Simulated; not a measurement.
# H_i (antibonding, by C) in SiC (P6_3mc), charge +1

One charge state (+1) of a hydrogen interstitial in SiC (P6_3mc), run in a cell of 108 host atoms with 1 H put in.

Method: plane-wave PAW DFT, r2SCAN and HSE06; relaxation and single points of a defect supercell at fixed charge in a uniform background.

## (1) Starting point

The cell holds 109 atoms: 54 Si, 54 C and 1 H. Its edges and angles: a = 9.236 Å, b = 9.236 Å, c = 15.108 Å, α = 90.0°, β = 90.0°, γ = 120.0°. It derives from SiC (space group P6_3mc). Nearest the centre at fractional (0.491, 0.509, 0.566): H109 at 0.00 Å, C59 at 1.10 Å, Si51 at 1.84 Å, Si101 at 1.84 Å, Si53 at 1.84 Å, C57 at 2.27 Å, C23 at 2.27 Å, C71 at 2.27 Å. The cell carries charge +1.

The host's dielectric constants go in as inputs: (7.09, 7.09, 7.35) for the electrons alone, (10.43, 10.43, 10.95) with the ions, computed on the host (DFPT, PBEsol, on the r2SCAN cell), and a cell off the functional's own equilibrium shifts the ionic part.

The cell's shortest repeat is 9.2 Å.

## (2) Geometry, r2SCAN

Each atom starts 0.05 Å or so off its site in a random direction: a symmetric start keeps its symmetry, and would miss off-centre moves and Jahn–Teller distortions. Forces are taken at one point at (¼, ¼, ¼). The cell holds 1 electron fewer than the neutral one, with a uniform background that keeps it neutral on the whole.

File qp1.relax/input.yaml:

```yaml
crystal:
  lattice:
    - [3.07866498, 0.0, 0.0]
    - [-1.53933249, 2.66620208, 0.0]
    - [0.0, 0.0, 15.1078644]
  atoms:
    - { symbol: Si, position: [0.333333, 0.666667, 0.832985] }
    - { symbol: Si, position: [0.666667, 0.333333, 0.332985] }
    - { symbol: Si, position: [0.666667, 0.333333, 0.666501] }
    - { symbol: Si, position: [0.333333, 0.666667, 0.166501] }
    - { symbol: Si, position: [0.0, 0.0, 0.499722] }
    - { symbol: Si, position: [0.0, 0.0, 0.999722] }
    - { symbol: C, position: [0.0, 0.0, 0.874367] }
    - { symbol: C, position: [0.0, 0.0, 0.374367] }
    - { symbol: C, position: [0.333333, 0.666667, 0.707997] }
    - { symbol: C, position: [0.666667, 0.333333, 0.207997] }
    - { symbol: C, position: [0.666667, 0.333333, 0.541528] }
    - { symbol: C, position: [0.333333, 0.666667, 0.041528] }
  supercell: [3, 3, 1]
  defects:
    - { interstitial: { symbol: H, position: [0.490717, 0.509283, 0.565909] } }
total_charge: 1
basis:
  ecutwfc: 500
  xc_grid: 2
hamiltonian:
  xc: r2scan
  pseudopotentials: { kind: paw, paw: { folder: soft_1 } }
kpoints:
  mp_grid: { grid: [1, 1, 1], shift: [0.25, 0.25, 0.25] }
scf:
  occupations: { method: fixed }
  max_iter: 80
output:
  forces: true
  charged_corrections:
    epsilon: [7.09, 7.09, 7.35]
    static_epsilon: [10.43, 10.43, 10.95]
    defect_position: [0.490717, 0.509283, 0.565916]
relax:
  f_tol: 0.02
  max_steps: 60
  random_displacement: { amplitude: 0.05, seed: 3826 }
checkpoint:
  write: "../qp1.relax.run"
  compress: false
  write_wavefunctions: true
  write_every: 100000
```

The run is started by

```
$ dft run input.yaml --threads 8 --pin off --max-ram 18841MiB --backend cpu --events-out ev --progress --plain --runs-dir out
```

Numbers of over 12 decimals in the logs are rounded to 6 here.

The program printed:

```text
[... repeated set-up lines and file paths are left out, and long positions are rounded to six places ...]
Engine: dft, aarch64-unknown-linux-gnu
Pseudopotentials: kind: paw
Pseudopotential: Si, paw, valence charge 4, recommended cutoff 500 eV (meta_gga), soft_1/Si.paw
Pseudopotential: C, paw, valence charge 4, recommended cutoff 500 eV (meta_gga), soft_1/C.paw
Pseudopotential: H, paw, valence charge 1, recommended cutoff 500 eV (meta_gga), soft_1/H.paw
Functional definition: r2SCAN
  parameter k0 = 0.174
  parameter k1 = 0.065
  parameter a1 = 4.9479
  exchange = r2scan_x(k0 = k0, k1 = k1, a1 = a1)
  correlation = r2scan_c
Crystal: 109 atoms, lattice volume = 1116.095 Å³
Basis set: ecut = 500 eV, 28399 PW (Γ), exchange–correlation on 144×144×240 points (8 copies of the dense FFT grid, shifted against one another)
Bands: 325, of which v1, the nominal top of the filled ones, is band 216 counted from 1 (215 counted from 0)
Symmetry: 1 space group operations
k-points: 1
Non-local potential: Si, projectors of the file, l = 0: 2, l = 1: 2, l = 2: 1
Non-local potential: C, projectors of the file, l = 0: 2, l = 1: 2, l = 2: 1
Non-local potential: H, projectors of the file, l = 0: 2, l = 1: 1
PAW form: soft (Blöchl's): semilocal exchange-correlation on the pseudo side does not see the compensation charge
PAW frozen core: Si, regenerated for the run's functional (the file was generated under x = pbe(κ = 0.804, μ = 0.219515), c = pbe(β = 0.066725))
PAW frozen core: C, regenerated for the run's functional (the file was generated under x = pbe(κ = 0.804, μ = 0.219515), c = pbe(β = 0.066725))
PAW one-centre angular grid: Si, 302 points (default); XC on 160 Gauss nodes
PAW one-centre angular grid: C, 302 points (default); XC on 219 of its mesh's 2255 points in the sphere
PAW one-centre angular grid: H, 302 points (default); XC on 160 Gauss nodes
Initial density: superposition of atomic densities (chi_scale 0.1, normalization cell, long waves kept (reshape's long-wave potential 0.02 eV rms))
Initial wavefunctions: pseudopotential atomic-orbital guess
Functional: x = r2scan, c = r2scan; τ floored in thin density (d = 2e-4 eV/Å³)
SCF iter   1: F=—  HF=-48217.090624 eV  |F-HF|=—  |Δ(HF+E_count)|=         —  Δρ=1.34e-1  dr2=2.48e2  dr2_τ=2.78e1  ethr=3.10e-3  ⟨swp⟩=5.0  Hψ=1115  notcnv=0  defer=105
preconditioner: auto → Resta (q_TF=auto, 2.329 Å⁻¹)  ε∞=3.8  [insulator: Δε(μ)=4.298 eV  Ē_g=13.703 eV  n_scr=244 (ndim 8)  ℏωp=23.1 eV  f_vac=0.000  ε∞_Penn≈3.8]
SCF iter   2: F=—  HF=-48154.746994 eV  |F-HF|=—  |Δ(HF+E_count)|=    6.23e1  Δρ=4.91e-2  dr2=2.53e1  dr2_τ=2.84e0  ethr=3.10e-3  ⟨swp⟩=3.0  Hψ=676  notcnv=0  defer=105
SCF iter   3: F=—  HF=-48156.307411 eV  |F-HF|=—  |Δ(HF+E_count)|=    1.56e0  Δρ=1.89e-2  dr2=2.62e0  dr2_τ=8.58e-2  ethr=3.10e-3  ⟨swp⟩=2.0  Hψ=501  notcnv=0  defer=105
SCF iter   4: F=—  HF=-48156.814458 eV  |F-HF|=—  |Δ(HF+E_count)|=   5.07e-1  Δρ=1.68e-3  dr2=2.34e-2  dr2_τ=2.86e-3  ethr=6.06e-4  ⟨swp⟩=3.0  Hψ=440  notcnv=0  defer=107
SCF iter   5: F=—  HF=-48156.818384 eV  |F-HF|=—  |Δ(HF+E_count)|=   3.93e-3  Δρ=4.44e-4  dr2=2.35e-3  dr2_τ=2.04e-4  ethr=5.41e-6  ⟨swp⟩=3.0  Hψ=442  notcnv=0  defer=107
SCF iter   6: F=—  HF=-48156.818356 eV  |F-HF|=—  |Δ(HF+E_count)|=   2.74e-5  Δρ=1.15e-4  dr2=1.69e-4  dr2_τ=1.59e-5  ethr=5.44e-7  ⟨swp⟩=2.0  Hψ=541  notcnv=0  defer=107
SCF iter   7: F=-48156.818378 eV  HF=-48156.818379 eV  |F-HF|=9.50e-7  |Δ(HF+E_count)|=   2.26e-5  Δρ=2.95e-5  dr2=9.34e-6  dr2_τ=8.74e-7  ethr=2.31e-9  ⟨swp⟩=3.0  Hψ=1145  notcnv=0
SCF 1 converged in 7 iterations: F = -48156.818378 eV  dr2 = 9.34e-6
  greatest PAW one-centre occupation: 0.670 electrons in one spin orbital (limit 2), on the C atom at site 58 (counted from 0), in its partial waves of l = 0
relax step   1: F+E_penalty+E_count = -48156.81837796 eV  Δ(F+E_penalty+E_count) = +0.000e0 eV  max|allowed force component| = 3.268e0 eV/Å  Δτ_max = 0.0000 Å  (7 SCF iters, dr2 threshold 1.00e-5 eV, accepted)
[... the SCF cycles and remarks between the steps are left out from here to the last step ...]
relax step   2: F+E_penalty+E_count = -48159.83145561 eV  Δ(F+E_penalty+E_count) = -3.013e0 eV  max|allowed force component| = 1.163e0 eV/Å  Δτ_max = 0.0760 Å  (6 SCF iters, dr2 threshold 1.00e-4 eV, accepted)
relax step   3: F+E_penalty+E_count = -48160.51462135 eV  Δ(F+E_penalty+E_count) = -6.832e-1 eV  max|allowed force component| = 3.117e0 eV/Å  Δτ_max = 0.1386 Å  (5 SCF iters, dr2 threshold 8.46e-5 eV, accepted)
relax step   4: F+E_penalty+E_count = -48160.69915205 eV  Δ(F+E_penalty+E_count) = -1.845e-1 eV  max|allowed force component| = 3.333e-1 eV/Å  Δτ_max = 0.1055 Å  (5 SCF iters, dr2 threshold 1.00e-4 eV, accepted)
relax step   5: F+E_penalty+E_count = -48160.70417594 eV  Δ(F+E_penalty+E_count) = -5.024e-3 eV  max|allowed force component| = 4.871e-2 eV/Å  Δτ_max = 0.0131 Å  (4 SCF iters, dr2 threshold 6.94e-6 eV, accepted)
SCF iter   1: F=—  HF=-48160.705963 eV  |F-HF|=—  |Δ(HF+E_count)|=         —  Δρ=2.96e-4  dr2=1.49e-3  dr2_τ=1.12e-3  ethr=1.42e-6  ⟨swp⟩=5.0  Hψ=619  notcnv=0  defer=107
SCF iter   2: F=—  HF=-48160.705696 eV  |F-HF|=—  |Δ(HF+E_count)|=   2.67e-4  Δρ=1.60e-4  dr2=3.24e-4  dr2_τ=1.35e-6  ethr=3.44e-7  ⟨swp⟩=2.0  Hψ=495  notcnv=0  defer=107
SCF iter   3: F=—  HF=-48160.705584 eV  |F-HF|=—  |Δ(HF+E_count)|=   1.12e-4  Δρ=2.35e-5  dr2=4.08e-6  dr2_τ=4.01e-7  ethr=7.49e-8  ⟨swp⟩=2.0  Hψ=398  notcnv=0  defer=106
SCF iter   4: F=—  HF=-48160.705151 eV  |F-HF|=—  |Δ(HF+E_count)|=   4.33e-4  Δρ=7.45e-6  dr2=3.79e-7  dr2_τ=1.68e-8  ethr=9.44e-10  ⟨swp⟩=2.0  Hψ=437  notcnv=0  defer=104
SCF iter   5: F=-48160.705151 eV  HF=-48160.705151 eV  |F-HF|=7.26e-9  |Δ(HF+E_count)|=   2.42e-7  Δρ=1.38e-6  dr2=2.12e-8  dr2_τ=3.70e-9  ethr=2.31e-11  ⟨swp⟩=4.0  Hψ=966  notcnv=0
SCF 6 converged in 5 iterations: F = -48160.705151 eV  dr2 = 2.12e-8
relax step   6: F+E_penalty+E_count = -48160.70515147 eV  Δ(F+E_penalty+E_count) = -9.755e-4 eV  max|allowed force component| = 1.527e-2 eV/Å  Δτ_max = 0.0032 Å  (5 SCF iters, accepted)
NSCF: frozen V_eff on 1 k-points
the band table was solved once a step of the walk had ended and its energy, with any forces and stress, was formed, with the checks that follow a solve (1751 applications of the Hamiltonian). They found nothing against the state; [...]
iter 1 solved again at ethr=4.93e-12 eV; its pass at ethr=3.10e-3 eV (dr2=2.13e-8 eV) is discarded
SCF iter   1: F=—  HF=-48160.705151 eV  |F-HF|=—  |Δ(HF+E_count)|=         —  Δρ=1.38e-6  dr2=2.12e-8  dr2_τ=3.70e-9  ethr=4.93e-12  ⟨swp⟩=1.0  Hψ=903  notcnv=0
SCF iter   2: F=-48160.705151 eV  HF=-48160.705151 eV  |F-HF|=1.72e-9  |Δ(HF+E_count)|=   1.36e-9  Δρ=5.58e-7  dr2=2.83e-9  dr2_τ=2.49e-10  ethr=4.92e-12  ⟨swp⟩=3.0  Hψ=760  notcnv=0
SCF 7 converged in 2 iterations: F = -48160.705151 eV  dr2 = 2.83e-9
NSCF: frozen V_eff on 1 k-points
the band table was solved once a step of the walk had ended and its energy, with any forces and stress, was formed, with the checks that follow a solve (1057 applications of the Hamiltonian). They found nothing against the state; [...]
SCF converged after 2 iterations
Free energy (F): -48160.705151 eV
Harris-Foulkes:  -48160.705151 eV  (|F-HF|=1.72e-9)
Internal energy: -48160.705151 eV  (E = F + TS)
E sigma→0 (E₀):  -48160.705151 eV
Fermi energy:    9.148798 eV
--- Per-component energies (eV) ---
  E_band       = 1363.323510
  E_kinetic    = 7211.545496
  E_local      = -5136.631440  (includes V_loc(G=0)·N_el)
  E_nonlocal   = 2376.227398
  E_hartree    = 1741.897501
  E_xc         = -5478.326899
  E_vxc        = -6362.798329  (∫ρ·V_xc dr)
  E_paw        = -33474.169427  (= ΣΔE_a)
  E_vpaw       = -504.803689  (= ΣTr[D̂ρ^β])
  E_aug_tail   = 0.000720  (compensation charges beyond the density's cutoff)
  E_vtau       = 295.988462  (kinetic-family band-sum trace: ∫τ·v_τ [+ j·A + Jᵃ·Aᵃ] dr)
  E_ewald      = -15395.783324
  E_core_change = -5.465177  (= ΣΔE_core)
  E_smearing   = -0.000000  (= −TS)
  E_closure    = 0.000000  (closes the sum)
  E_deformation_potential = 18.109043  (in the stress; not in F)
  Σ components = -48160.705151   (vs F -48160.705151, Δ=0.00e0)
--- Forces (eV/Å), atoms counted from 1 ---
  atom   1  Si    -0.00099999     0.00610362     0.00492648
  atom   2  Si     0.00265630     0.00105442    -0.00845500
  [... 12 atoms left out ...]
  atom  15  Si    -0.00297708     0.00502608     0.00374355
  [... 7 atoms left out ...]
  atom  23  C      0.00445976     0.00641515     0.00258681
  [... 27 atoms left out ...]
  atom  51  Si     0.00141631     0.00120530    -0.00014191
  [... 1 atom left out ...]
  atom  53  Si    -0.00341831     0.00275941    -0.00370729
  [... 3 atoms left out ...]
  atom  57  C      0.00392877    -0.00127739    -0.00954515
  [... 1 atom left out ...]
  atom  59  C      0.00772179     0.00420175     0.00588824
  [... 3 atoms left out ...]
  atom  63  Si    -0.00313765     0.00445475     0.00382650
  [... 7 atoms left out ...]
  atom  71  C      0.00035606     0.00422511     0.00051195
  [... 29 atoms left out ...]
  atom 101  Si    -0.00336313    -0.00246624    -0.00314690
  [... 7 atoms left out ...]
  atom 109  H      0.00006818    -0.00196804    -0.00332123
  max |Σ_I F_I| component: 8.35e-2 eV/Å
--- Charged-cell corrections in eV (Makov–Payne, q = +1.000 e, ε = [10.430, 10.430, 10.950]) ---
  F (periodic)     = -48160.705151  (uncorrected; the corrections below are reported, never added to it)
  E_corr1          = +0.166523  (monopole, q²α_M/2ε̄L, of the cell on which ε is isotropic)
  F Makov-Payne    = -48160.538629  (F + E_corr1; no measured alignment; for a localised charge, not one spread in a band: unchecked)
  no potential alignment in this run, which stands beside a crystal: run the host's input off dft write-host-input, and read the two finished runs by dft place-levels (neither reads a slab, a wire or a sheet, whose cell leaves a vacuum)
--- Band table (eV) ---
  k-point 0: bands = ["-6.8040", "-6.2593", "-6.0877", "-5.9300", [... 317 left out ...] "18.1044", "18.1595", "18.1739", "18.2293"]
--- Relaxed structure (6 steps of the walk, 6 accepted, 0 SCFs on fresh bases) ---
  F+E_penalty+E_count = -48160.70515147 eV   max|allowed force component| = 1.527e-2 eV/Å
  atoms:
    - { symbol: Si, position: [0.112000, 0.221260, 0.833772] }
    - { symbol: Si, position: [0.221316, 0.110161, 0.331894] }
    [... 12 atoms left out ...]
    - { symbol: Si, position: [0.221951, 0.442675, 0.667326] }
    [... 7 atoms left out ...]
    - { symbol: C, position: [0.221957, 0.443546, 0.541501] }
    [... 27 atoms left out ...]
    - { symbol: Si, position: [0.558720, 0.441054, 0.673831] }
    [... 1 atom left out ...]
    - { symbol: Si, position: [0.321876, 0.323951, 0.496244] }
    [... 3 atoms left out ...]
    - { symbol: C, position: [0.446048, 0.554083, 0.708434] }
    [... 1 atom left out ...]
    - { symbol: C, position: [0.552368, 0.447236, 0.543041] }
    [... 3 atoms left out ...]
    - { symbol: Si, position: [0.557481, 0.778228, 0.667372] }
    [... 7 atoms left out ...]
    - { symbol: C, position: [0.556795, 0.778337, 0.541494] }
    [... 29 atoms left out ...]
    - { symbol: Si, position: [0.676708, 0.678856, 0.495996] }
    [... 7 atoms left out ...]
    - { symbol: H, position: [0.489598, 0.515155, 0.567044] }
```

Run time: 1.8 min. Hardware: 8 threads of Arm Neoverse V1, shared host; peak memory 3.1 GiB.

Step by step:

```
step  energy less that of the first step (eV)  largest force component (eV/Å)
   1                                   0.0000                          3.2679
   2                                  -3.0131                          1.1632
   3                                  -3.6962                          3.1174
   4                                  -3.8808                          0.3333
   5                                  -3.8858                          0.0487
   6                                  -3.8868                          0.0153
```

The atoms that moved most (Å, from the sites as typed, ahead of the random displacement, the mean shift of all atoms taken out):

```
 atom      dx      dy      dz  length
Si101   0.032   0.098  -0.061   0.120
 Si51   0.040  -0.026   0.106   0.117
 Si53  -0.067  -0.074  -0.057   0.115
 H109  -0.042   0.048   0.013   0.065
  C59  -0.047   0.023   0.018   0.055
  C92  -0.024   0.015   0.013   0.031
  C45   0.010  -0.023   0.016   0.030
 Si37   0.010  -0.012   0.023   0.028
```

The largest force component ends at 0.0153 eV/Å, within the tolerance of 0.02 eV/Å. The energy fell by 3.89 eV, counted from the randomly displaced start.

Neighbours of H109 at the end:

```
 atom  distance (Å)
  C59         1.107
Si101         1.952
 Si51         1.979
 Si53         1.982
  C71         2.221
  C57         2.236
  C23         2.250
 Si63         2.659
 Si65         2.671
 Si15         2.683
```

(Part 1 of 2 ends here.)

[Logs are printed without paths, hosts, clocks, repeated set-up lines and the standing remarks that a program may print on its own settings, such as how far it seeks lower states.]

[Hosts, paths, dates, database ids (printed as entryN), source tags and the programs' standing remarks are cut or masked in the printed files.]

[A defect's name tells the site on which it was built; relaxed atoms can leave that site.]

[For some hosts the program warned that the k-mesh of the response run may be too coarse for force constants and the static dielectric constant; such warnings are not shown here.]
